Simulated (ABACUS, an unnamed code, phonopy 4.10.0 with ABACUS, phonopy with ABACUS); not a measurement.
# Calculated records

```
! title: LiPb (Pm-3m): converging finite-displacement phonons
! method: DFT LDA, scalar-relativistic, plane waves, PseudoDojo norm-conserving pseudopotentials (and 1 further level or step)
! program: unnamed code, ABACUS 3.10.1 and phonopy 4.10.0 with ABACUS 3.10.1
! settings of one run: X LDA, P PseudoDojo norm-conserving, cutoff 66 Ry, smearing width 0.00735 Ry, 12×12×12 k-mesh, 1×1×1 supercell, displacement 0.001 Å, n displaced cells 2
! cost: 7 runs, 28 min in all on 2 threads of AMD EPYC 9R45 (Zen 5), shared host (the runs of this entry)
! notes: The database entry behind the starting cell is an old determination (1941). No row of the table has an imaginary mode at the zone centre; other wavevectors were not solved. These are harmonic frequencies in the cell as listed, which was not relaxed: anharmonic shifts and linewidths are left out, and soft modes can hang on that cell. Spin-orbit coupling is left out, which can matter for the heavy elements here. In a metal the frequencies hang on the k mesh and the smearing, most of all near Kohn anomalies. The runs are without spin polarisation, although the cell has an odd electron count or an open d or f shell, so a magnetic state was not tested.
! highest and lowest optical mode, ABACUS LDA PseudoDojo 66, shift 0.001 A: 243 and 243 cm⁻¹
! highest and lowest optical mode, ABACUS LDA PseudoDojo 66, shift 0.005 A: 241 and 241 cm⁻¹
! highest and lowest optical mode, ABACUS LDA PseudoDojo 66, shift 0.05 A: 241 and 241 cm⁻¹
! highest and lowest optical mode, ABACUS LDA PseudoDojo 66, shift 0.1 A: 241 and 241 cm⁻¹
! highest and lowest optical mode, ABACUS LDA PseudoDojo 66, shift 0.2 A: 239 and 239 cm⁻¹
! highest optical zone-centre mode (no LO-TO term) (first level): 242.9 cm⁻¹
CELL_PARAMETERS angstrom
3.52200 0.00000 0.00000
0.00000 3.52200 0.00000
0.00000 0.00000 3.52200
ATOMIC_POSITIONS crystal
Li 0.50000 0.50000 0.50000
Pb 0.00000 0.00000 0.00000
```

[Host names and launcher messages were left out of these logs when they were recorded.]

[Logs are printed without paths, hosts, clocks, repeated set-up lines and the standing remarks that a program may print on its own settings, such as how far it seeks lower states.]

[Hosts, paths, dates, database ids (printed as entryN), source tags and the programs' standing remarks are cut or masked in the printed files.]
